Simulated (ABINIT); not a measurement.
## Cu (Copper): vibrational entropy S against temperature, fitted and tested on a withheld row

System: Cu (Copper), 1 Cu in the cell, space group Fm-3m. Cell as run: a = 2.566, b = 2.566, c = 2.566 Å, angles 60.0, 60.0, 60.0°, 1 atoms. From the study “Cu (Copper): phonons and their coupling to the electrons”.

Method: DFT PBE, scalar-relativistic, plane waves, PseudoDojo norm-conserving pseudopotentials (ABINIT 10.8.3). Settings shared by all rows: cutoff 42 Ha, 16×16×16 k-mesh, nonlocal form Legendre, Gaussian occupations, smearing width 0.01 Ha, 4×4×4 q-mesh, DOS mesh 21×21×21. The electron-phonon coupling of Cu (Copper) is weak, λ = 0.13 with ω_log = 217 K; the meshes were not tested. The base run prints -1.8 GPa, mostly the error of a finite basis; the relaxation, with a smoothed and higher cutoff, had brought the cell to rest. An error of this size shows a cutoff that is short for these files. These are harmonic frequencies at zero temperature: anharmonic shifts and linewidths and thermal expansion are left out.

Harmonic thermodynamic functions per atom, summed over the density of states scaled to three modes an atom; melting is ignored.

The table, with one value held back:

| temperature (K) | vibrational entropy S (J/mol-atom/K) |
| --- | --- |
| 0 | 0.00 |
| 50 | 2.39 |
| 100 | 10.15 |
| 200 | 23.69 |
| 300 | 33.00 |
| 400 | ? |
| 500 | 45.31 |
| 600 | 49.79 |
| 700 | 53.59 |
| 800 | 56.89 |
| 900 | 59.81 |
| 1000 | 62.42 |

In doubt: a PseudoDojo file used here is known to give poor structures and forces, which bears on pressures, cells, forces and phonons.

**Question.** What vibrational entropy S should the row at temperature = 400 K hold? Fit a suitable law to the other rows.

**Law.** At high temperature the harmonic entropy is S = 3R [ln(T/θ₀) + 1] + b/T², with kθ₀ the geometric mean of ħω, so S − 3R ln T is a straight line in 1/T² (3R = 24.943 J/(mol K), T in K). Only rows from 300 K up are used. In symbols, S − 3R ln T = c0 + c1 (10⁴/T²), with vibrational entropy S in J/mol-atom/K.

**Fit.** Least squares on 7 rows: the means are 0.0338953 for 10⁴/T² and -109.737 for S − 3R ln T; the sums about the means are Sxx = 0.00758787 and Sxy = 0.0456603. So c1 = Sxy/Sxx = 6.0175 and c0 = -109.737 − c1 × 0.0338953 = -109.941.

| temperature (K) | 10⁴/T² | S − 3R ln T | computed | fit | computed − fit |
| --- | --- | --- | --- | --- | --- |
| 300 | 0.11111 | -109.2717 | 33.00 | 32.999 | 0.001 |
| 500 | 0.04 | -109.7035 | 45.31 | 45.313 | -0.003 |
| 600 | 0.027778 | -109.7712 | 49.79 | 49.787 | 0.003 |
| 700 | 0.020408 | -109.8162 | 53.59 | 53.588 | 0.002 |
| 800 | 0.015625 | -109.8469 | 56.89 | 56.890 | 0.000 |
| 900 | 0.012346 | -109.8649 | 59.81 | 59.808 | 0.002 |
| 1000 | 0.01 | -109.8829 | 62.42 | 62.422 | -0.002 |

The intercept is 3R (1 − ln θ₀), so θ₀ = exp(1 − c0/3R) = 223 K, or 155 cm⁻¹.

**Prediction.** At temperature = 400 K, 10⁴/T² = 0.0625, the fit gives S − 3R ln T = -109.5649, so the law predicts 39.883 J/mol-atom/K. The computed value is 39.88 J/mol-atom/K, within one unit of its last digit of the prediction. The row lies between fitted rows, so this is an interpolation.

Wall times in the study that this comes from, which may hold more runs than are used here (ABINIT, PBE, Cu, 1 atom, k-mesh 16×16×16, cutoff 42 Ha), on shared hosts:

| run | q-mesh | hardware | wall time |
| --- | --- | --- | --- |
| single point | – | 16 MPI ranks of Arm Neoverse V2 | 7 s |
| phonons by linear response | 4×4×4 | 16 MPI ranks of Arm Neoverse V2 | 26 min |
| phonon density of states | 4×4×4 | 1 thread of Arm Neoverse V2 | 0.7 s |

Each time is that of one step. Some steps read the files of earlier runs, which need not all be listed here.

[Hosts, paths, dates, database ids (printed as entryN), source tags and the programs' standing remarks are cut or masked in the printed files.]
